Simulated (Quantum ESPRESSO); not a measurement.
# Collinear magnetic orders of CrSe2 with Quantum ESPRESSO, part 2 of 2

Wanted: the moments of CrSe2 and the energy of each order that was tried.

Quantum ESPRESSO 7.5; LDA; plane waves with GBRV 1.5 LDA potentials, no spin-orbit coupling.

So far, absolute magnetization (μB): step 2 (run 1, typed as ferro +) 2.97.

## (3) Run 2 (antiferro q=(0,1/2,1/2) +−)

This order needs a doubled cell of 6 atoms. The wavevector q is in fractions of the reciprocal vectors of the crystal's primitive cell, as the cells of these inputs are built from it; moments change sign between cells as cos(2π q·R).

Contents of pw.in:

```
&CONTROL
  calculation = 'scf'
  prefix = 'pwscf'
  outdir = './tmp'
  pseudo_dir = './pseudo'
  disk_io = 'nowf'
/
&SYSTEM
  ibrav = 0
  celldm(1) = 8
  nat = 6
  ntyp = 3
  ecutwfc = 40
  ecutrho = 280
  nbnd = 36
  occupations = 'smearing'
  smearing = 'fd'
  degauss = 0.00367493
  nspin = 2
  starting_magnetization(1) = 0.2143
  starting_magnetization(2) = -0.2143
  starting_magnetization(3) = 0
/
&ELECTRONS
  conv_thr = 1.2d-08
  electron_maxstep = 150
  mixing_beta = 0.3
/
ATOMIC_SPECIES
Cr1    51.9961 cr_lda_v1.5.uspp.F.UPF
Cr2    51.9961 cr_lda_v1.5.uspp.F.UPF
Se     78.9710 se_lda_v1.uspp.F.UPF
CELL_PARAMETERS alat
   0.8333847648077    0.0000000000000    0.0000000000000
  -0.8333847648077    1.4434647548815    0.0000000000000
  -0.4166923824039    0.7217323774408    1.3636799600999
ATOMIC_POSITIONS crystal
Cr1     0.0000000000    0.0000000000    0.0000000000
Cr2     0.0000000000    0.5000000000    0.0000000000
Se      0.6666666700    0.7902411600    0.7528510100
Se      0.6666666700    0.2902411600    0.7528510100
Se      0.3333333300    0.2097588400    0.2471489900
Se      0.3333333300    0.7097588400    0.2471489900
K_POINTS automatic
6 3 6 0 0 0
```

Run with:

```sh
OMP_NUM_THREADS=1 mpirun -n 4 pw.x -nk 4 -in pw.in > pw.out
```

What it wrote:

```text
[banner, memory and clock lines left out]
Program PWSCF v.7.5 starts

     Message from routine setup:
     using ibrav=0 with symmetry is DISCOURAGED, use correct ibrav instead

     bravais-lattice index     =            0
     lattice parameter (alat)  =       8.0000  a.u.
     unit-cell volume          =     839.9127 (a.u.)^3
     number of atoms/cell      =            6
     number of atomic types    =            3
     number of electrons       =        52.00
     number of Kohn-Sham states=           36
     kinetic-energy cutoff     =      40.0000  Ry
     charge density cutoff     =     280.0000  Ry
     scf convergence threshold =      1.2E-08
     mixing beta               =       0.3000
     number of iterations used =            8  plain     mixing
     Exchange-correlation= SLA  PZ   NOGX NOGC
                           (   1   1   0   0   0   0   0)

     celldm(1)=   8.000000  celldm(2)=   0.000000  celldm(3)=   0.000000
     celldm(4)=   0.000000  celldm(5)=   0.000000  celldm(6)=   0.000000

     crystal axes: (cart. coord. in units of alat)
               a(1) = (   0.833385   0.000000   0.000000 )
               a(2) = (  -0.833385   1.443465   0.000000 )
               a(3) = (  -0.416692   0.721732   1.363680 )

     reciprocal axes: (cart. coord. in units 2 pi/alat)
               b(1) = (  1.199926  0.692778  0.000000 )
               b(2) = (  0.000000  0.692778 -0.366655 )
               b(3) = (  0.000000 -0.000000  0.733310 )

     PseudoPot. # 1 for Cr read from file:
     cr_lda_v1.5.uspp.F.UPF
     Pseudo is Ultrasoft + core correction, Zval = 14.0

     PseudoPot. # 2 for Cr read from file:
     cr_lda_v1.5.uspp.F.UPF
     Pseudo is Ultrasoft + core correction, Zval = 14.0

     PseudoPot. # 3 for Se read from file:
     se_lda_v1.uspp.F.UPF
     Pseudo is Ultrasoft + core correction, Zval =  6.0

     atomic species   valence    mass     pseudopotential
     Cr1              14.00    51.99610     Cr( 1.00)
     Cr2              14.00    51.99610     Cr( 1.00)
     Se                6.00    78.97100     Se( 1.00)

     Starting magnetic structure
     atomic species   magnetization
     Cr1             0.214
     Cr2            -0.214
     Se              0.000

      4 Sym. Ops., with inversion, found

   Cartesian axes

     site n.     atom                  positions (alat units)
         1        Cr1    tau(   1) = (   0.0000000   0.0000000   0.0000000  )
         2        Cr2    tau(   2) = (  -0.4166924   0.7217324   0.0000000  )
         3        Se     tau(   3) = (  -0.4166924   1.6840422   1.0266478  )
         4        Se     tau(   4) = (   0.0000000   0.9623098   1.0266478  )
         5        Se     tau(   5) = (  -0.0000000   0.4811549   0.3370321  )
         6        Se     tau(   6) = (  -0.4166924   1.2028873   0.3370321  )

     number of k points=    34  Fermi-Dirac smearing, width (Ry)=  0.0037
                       cart. coord. in units 2pi/alat
        k(    1) = (   0.0000000   0.0000000   0.0000000), wk =   0.0092593
        k(    2) = (   0.0000000   0.0000000   0.1222183), wk =   0.0185185
        k(    3) = (   0.0000000   0.0000000   0.2444366), wk =   0.0185185
        k(    4) = (   0.0000000   0.0000000  -0.3666549), wk =   0.0092593
        k(    5) = (   0.0000000   0.2309259  -0.1222183), wk =   0.0185185
        [... 29 further k-points ...]

     Dense  grid:    66513 G-vectors     FFT dimensions: (  36,  72,  72)

     Smooth grid:    28705 G-vectors     FFT dimensions: (  27,  54,  54)

     Check: negative core charge=   -0.000002
     Generating pointlists ...
     new r_m :   0.2423 (alat units)  1.9386 (a.u.) for type    1
     new r_m :   0.2423 (alat units)  1.9386 (a.u.) for type    2
     new r_m :   0.2423 (alat units)  1.9386 (a.u.) for type    3

     Initial potential from superposition of free atoms

     starting charge      49.9997, renormalised to      52.0000

     negative rho (up, down):  1.093E-03 1.093E-03
     Starting wfcs are   36 randomized atomic wfcs

     Self-consistent Calculation

     iteration #  1     ecut=    40.00 Ry     beta= 0.30
     Davidson diagonalization with overlap
     ethr =  1.00E-02,  avg # of iterations =  4.4

     negative rho (up, down):  1.246E-03 1.246E-03

     total energy              =    -523.46228402 Ry
     estimated scf accuracy    <       1.59191708 Ry

     total magnetization       =     0.00 Bohr mag/cell
     absolute magnetization    =     4.33 Bohr mag/cell

     iteration #  2     ecut=    40.00 Ry     beta= 0.30
     Davidson diagonalization with overlap
     ethr =  3.06E-03,  avg # of iterations =  2.2

     negative rho (up, down):  1.074E-03 1.074E-03

     total energy              =    -523.27522385 Ry
     estimated scf accuracy    <       6.14173873 Ry

     total magnetization       =     0.00 Bohr mag/cell
     absolute magnetization    =     4.66 Bohr mag/cell

     [... further iterations left out ...]

     iteration # 12     ecut=    40.00 Ry     beta= 0.30
     Davidson diagonalization with overlap
     ethr =  5.96E-10,  avg # of iterations =  4.1

     negative rho (up, down):  1.313E-03 1.313E-03

     total energy              =    -523.87507243 Ry
     estimated scf accuracy    <       0.00000013 Ry

     total magnetization       =     0.00 Bohr mag/cell
     absolute magnetization    =     5.22 Bohr mag/cell

     iteration # 13     ecut=    40.00 Ry     beta= 0.30
     Davidson diagonalization with overlap
     ethr =  2.53E-10,  avg # of iterations =  2.3

     negative rho (up, down):  1.313E-03 1.313E-03

     Magnetic moment per site  (integrated on atomic sphere of radius R)
     atom   1 (R=0.242)  charge= 12.1026  magn=  2.2160
     atom   2 (R=0.242)  charge= 12.1026  magn= -2.2159
     atom   3 (R=0.242)  charge=  3.6699  magn=  0.0117
     atom   4 (R=0.242)  charge=  3.6699  magn= -0.0117
     atom   5 (R=0.242)  charge=  3.6699  magn=  0.0117
     atom   6 (R=0.242)  charge=  3.6699  magn= -0.0117

     End of self-consistent calculation

     [... lines left out ...]
     the Fermi energy is     7.6381 ev

!    total energy              =    -523.87507247 Ry
     estimated scf accuracy    <          3.3E-09 Ry
     smearing contrib. (-TS)   =      -0.00281933 Ry
     internal energy E=F+TS    =    -523.87225314 Ry

     The total energy is F=E-TS. E is the sum of the following terms:
     one-electron contribution =    -283.60490904 Ry
     hartree contribution      =     160.20999363 Ry
     xc contribution           =    -161.46086991 Ry
     ewald contribution        =    -239.01646782 Ry

     total magnetization       =     0.00 Bohr mag/cell
     absolute magnetization    =     5.22 Bohr mag/cell

     convergence has been achieved in  13 iterations
```

Wall time 53 s (4 MPI ranks of Intel Xeon Platinum 8375C at 2.90GHz (Ice Lake), shared host); peak memory 0.74 GiB; 3.5 min of CPU time.

Spin moment in the atom's sphere by atom:

```
atom  spin moment in the atom's sphere (μB)
 Cr1                                   2.22
 Cr2                                  -2.22
 Se3                                   0.01
 Se4                                  -0.01
 Se5                                   0.01
 Se6                                  -0.01
```

Numbers from this step:

```
smearing term TS       : 0.03836 eV
magnetization          : 0 μB
absolute magnetization : 5.218 μB
final state            : antiferromagnetic
```

Spin density in the bc plane at fractional x = 0.000, with atoms of Cr within 0.2 Å of it.

Ten even steps from '_' (-2.7 e/Å³) to '@' (2.7 e/Å³), each cell a mean:
```
@@%%++++++++======::__..========++++++##
**##++++++++========--::========++++++++
++++++++++++++====================++++++
++++++++++++====++==============++++==++
++++++++++========++==========++++++++==
==++++++++==========++========++++++++++
++====++++============++++====++++++++++
++====================++++++++++++++++++
++++++====================++++++++++++++
++++++++++++++====================++++++
++++++++++++++++++====================++
++++++++++++==++++++============++======
==++++++++++======++++==========++++++==
====++++++==========++++======++++++++++
++====++++============++++====++++++++++
++++====================++++++++++++++++
++++++++==========--========++++++++++**
##++++++++======--__::========++++++**@@
@@##++++++======--____::======++++++**@@
```
Columns run along b (7.1 Å), rows up along c (6.8 Å). Atoms in or near the plane, at fractional coordinates: Cr at (0.00, 0.00), Cr at (0.50, 0.00).

Valence density in the bc plane at fractional x = 0.000, with atoms of Cr within 0.2 Å of it. It is the smooth field of the valence electrons, not physical close to the nuclei.

Ten steps, logarithmic in the rise over the least value, from '0' (0 e/Å³) to '9' (13 e/Å³), each cell a mean:
```
99631112589963111258
78632222257863222225
34322222223432222222
22222223222222222322
11111223321111122332
11000122221100012222
11000011221100001122
10000001111000000111
00000000000000000000
00000000000000000000
11000000001100000000
11110000011111000001
22221000012222100001
22322111112232211111
22332211112233221111
22222222322222222232
43222223564322222356
85221124898522112489
98421113799842111379
```
Columns run along b (7.1 Å), rows up along c (6.8 Å). Atoms in or near the plane, at fractional coordinates: Cr at (0.00, 0.00), Cr at (0.50, 0.00).

## (4) Run 3 (antiferro q=(0,0,1/2) +−)

This order needs a doubled cell of 6 atoms.

Contents of pw.in:

```
&CONTROL
  calculation = 'scf'
  prefix = 'pwscf'
  outdir = './tmp'
  pseudo_dir = './pseudo'
  disk_io = 'nowf'
/
&SYSTEM
  ibrav = 0
  celldm(1) = 8
  nat = 6
  ntyp = 3
  ecutwfc = 40
  ecutrho = 280
  nbnd = 36
  occupations = 'smearing'
  smearing = 'fd'
  degauss = 0.00367493
  nspin = 2
  starting_magnetization(1) = 0.2143
  starting_magnetization(2) = -0.2143
  starting_magnetization(3) = 0
/
&ELECTRONS
  conv_thr = 1.2d-08
  electron_maxstep = 150
  mixing_beta = 0.3
/
ATOMIC_SPECIES
Cr1    51.9961 cr_lda_v1.5.uspp.F.UPF
Cr2    51.9961 cr_lda_v1.5.uspp.F.UPF
Se     78.9710 se_lda_v1.uspp.F.UPF
CELL_PARAMETERS alat
   0.8333847648077    0.0000000000000    0.0000000000000
  -0.4166923824039    0.7217323774408    0.0000000000000
   0.0000000000000    0.0000000000000    2.7273599201999
ATOMIC_POSITIONS crystal
Cr1     0.0000000000    0.0000000000    0.0000000000
Cr2     0.0000000000    0.0000000000    0.5000000000
Se      0.6666666700    0.3333333300    0.3764255050
Se      0.6666666700    0.3333333300    0.8764255050
Se      0.3333333300    0.6666666700    0.1235744950
Se      0.3333333300    0.6666666700    0.6235744950
K_POINTS automatic
6 6 3 0 0 0
```

What it wrote:

```text
     [... lines left out ...]
Program PWSCF v.7.5 starts
     [... lines left out ...]
     number of atoms/cell      =            6
     [... lines left out ...]
     number of electrons       =        52.00
     number of Kohn-Sham states=           36
     kinetic-energy cutoff     =      40.0000  Ry
     charge density cutoff     =     280.0000  Ry
     scf convergence threshold =      1.2E-08
     [... lines left out ...]
     12 Sym. Ops., with inversion, found
     [... lines left out ...]
     number of k points=    17  Fermi-Dirac smearing, width (Ry)=  0.0037
     [... lines left out ...]
     iteration # 14     ecut=    40.00 Ry     beta= 0.30
     [... lines left out ...]
     Magnetic moment per site  (integrated on atomic sphere of radius R)
     atom   1 (R=0.242)  charge= 12.1020  magn=  2.3382
     atom   2 (R=0.242)  charge= 12.1019  magn= -2.3381
     atom   3 (R=0.242)  charge=  3.6741  magn=  0.1076
     atom   4 (R=0.242)  charge=  3.6741  magn= -0.1076
     atom   5 (R=0.242)  charge=  3.6741  magn= -0.1076
     atom   6 (R=0.242)  charge=  3.6741  magn=  0.1076
     [... lines left out ...]
     the Fermi energy is     7.6341 ev
!    total energy              =    -523.87867411 Ry
     estimated scf accuracy    <          6.6E-09 Ry
     smearing contrib. (-TS)   =      -0.00375035 Ry
     [... lines left out ...]
     total magnetization       =     0.00 Bohr mag/cell
     absolute magnetization    =     5.80 Bohr mag/cell
     convergence has been achieved in  14 iterations
```

Wall time 32 s (4 MPI ranks); peak memory 0.62 GiB.

Spin moment in the atom's sphere by atom:

```csv
atom,spin moment in the atom's sphere (μB)
Cr1,2.34
Cr2,-2.34
Se3,0.11
Se4,-0.11
Se5,-0.11
Se6,0.11
```

This step gave:

```
smearing term TS       : 0.05103 eV
magnetization          : 0 μB
absolute magnetization : 5.803 μB
final state            : antiferromagnetic
```

## (5) Run 4 (no spin polarisation)

Contents of pw.in:

```
&CONTROL
  calculation = 'scf'
  prefix = 'pwscf'
  outdir = './tmp'
  pseudo_dir = './pseudo'
  disk_io = 'nowf'
/
&SYSTEM
  ibrav = 0
  celldm(1) = 8
  nat = 3
  ntyp = 2
  ecutwfc = 40
  ecutrho = 280
  nbnd = 20
  occupations = 'smearing'
  smearing = 'fd'
  degauss = 0.00367493
/
&ELECTRONS
  conv_thr = 6d-09
  electron_maxstep = 150
  mixing_beta = 0.3
/
ATOMIC_SPECIES
Cr     51.9961 cr_lda_v1.5.uspp.F.UPF
Se     78.9710 se_lda_v1.uspp.F.UPF
CELL_PARAMETERS alat
   0.8333847648077    0.0000000000000    0.0000000000000
  -0.4166923824039    0.7217323774408    0.0000000000000
   0.0000000000000    0.0000000000000    1.3636799600999
ATOMIC_POSITIONS crystal
Cr      0.0000000000    0.0000000000    0.0000000000
Se      0.6666666700    0.3333333300    0.7528510100
Se      0.3333333300    0.6666666700    0.2471489900
K_POINTS automatic
6 6 6 0 0 0
```

What it wrote:

```text
     [... lines left out ...]
Program PWSCF v.7.5 starts
     [... lines left out ...]
     number of atoms/cell      =            3
     [... lines left out ...]
     number of electrons       =        26.00
     number of Kohn-Sham states=           20
     kinetic-energy cutoff     =      40.0000  Ry
     charge density cutoff     =     280.0000  Ry
     scf convergence threshold =      6.0E-09
     [... lines left out ...]
     12 Sym. Ops., with inversion, found
     [... lines left out ...]
     number of k points=    34  Fermi-Dirac smearing, width (Ry)=  0.0037
     [... lines left out ...]
     iteration # 12     ecut=    40.00 Ry     beta= 0.30
     [... lines left out ...]
     the Fermi energy is     7.8172 ev
!    total energy              =    -261.90816928 Ry
     estimated scf accuracy    <          3.0E-09 Ry
     smearing contrib. (-TS)   =      -0.00244273 Ry
     [... lines left out ...]
     convergence has been achieved in  12 iterations
```

Wall time 7.7 s (4 MPI ranks); peak memory 0.37 GiB.

Numbers from this step:

```yaml
smearing_term_ts: 0.03324 eV
final_state: non-magnetic (no spin polarisation)
```

## (6) The states side by side

An order is kept where moments of 0.15 μB or more survive with the typed signs; meshes match where a doubled cell samples the same k points as the first cell.

Orders:

| start | final state | typed order kept | energy over the lowest (meV a seeded atom) | largest site moment (μB) | net moment (μB a cell of the first run) | mesh matched | CPU time (s) |
| --- | --- | --- | --- | --- | --- | --- | --- |
| ferro + | ferromagnetic | yes | 0 | 2.346 | 2.222 | yes | 52.42 |
| antiferro q=(0,1/2,1/2) +- | antiferromagnetic | yes | 58.21 | 2.216 | 0 | yes | 212.8 |
| antiferro q=(0,0,1/2) +- | antiferromagnetic | yes | 33.71 | 2.338 | 0 | yes | 128 |
| no spin polarisation | non-magnetic | - | 457.8 | 0 | 0 | yes | 30.04 |

## (7) Energy mapping

E = −Σ J e·e over ordered pairs of unit vectors, so each pair counts twice. As many shells are taken as there are differences of energy, so the couplings are solved for and no residual tests the model; further shells are folded in, and shells whose pairs keep their relative signs in all orders cancel and are not probed. Couplings from the energies:

```
 pair  distance (Å)  neighbours an atom  J (meV)
Cr-Cr         3.528                   6    3.063
Cr-Cr         5.773                   2    8.427
```

## (8) Summary of results

- lowest state found: ferromagnetic (from ferro +)
- largest site moment: 2.35 μB
- next state with moments: antiferromagnetic, 33.7 meV a seeded atom higher
- state without moments: 458 meV a seeded atom higher
- J of the weightiest shell (Cr-Cr, 3.53 Å; E = −Σ J e·e, ordered pairs): 3.06 meV

**Reading.** Forming the moments gains more than four times the spread of the orders, as local moments do. The largest moment changes by 5.6 % between the kept orders, a modest change. This is the lowest of 4 collinear or spinless starts, no proof of the ground state.

[Logs and program files are shortened in this print: banners, set-up blocks, solver, clock and traceback lines can be left out without a mark of their own.]

[Logs are printed without paths, hosts, clocks, repeated set-up lines and the standing remarks that a program may print on its own settings, such as how far it seeks lower states.]

[Hosts, paths, dates, database ids (printed as entryN), source tags and the programs' standing remarks are cut or masked in the printed files.]

[Where a cell is said to come from a database of computed structures, the database is the Materials Project.]
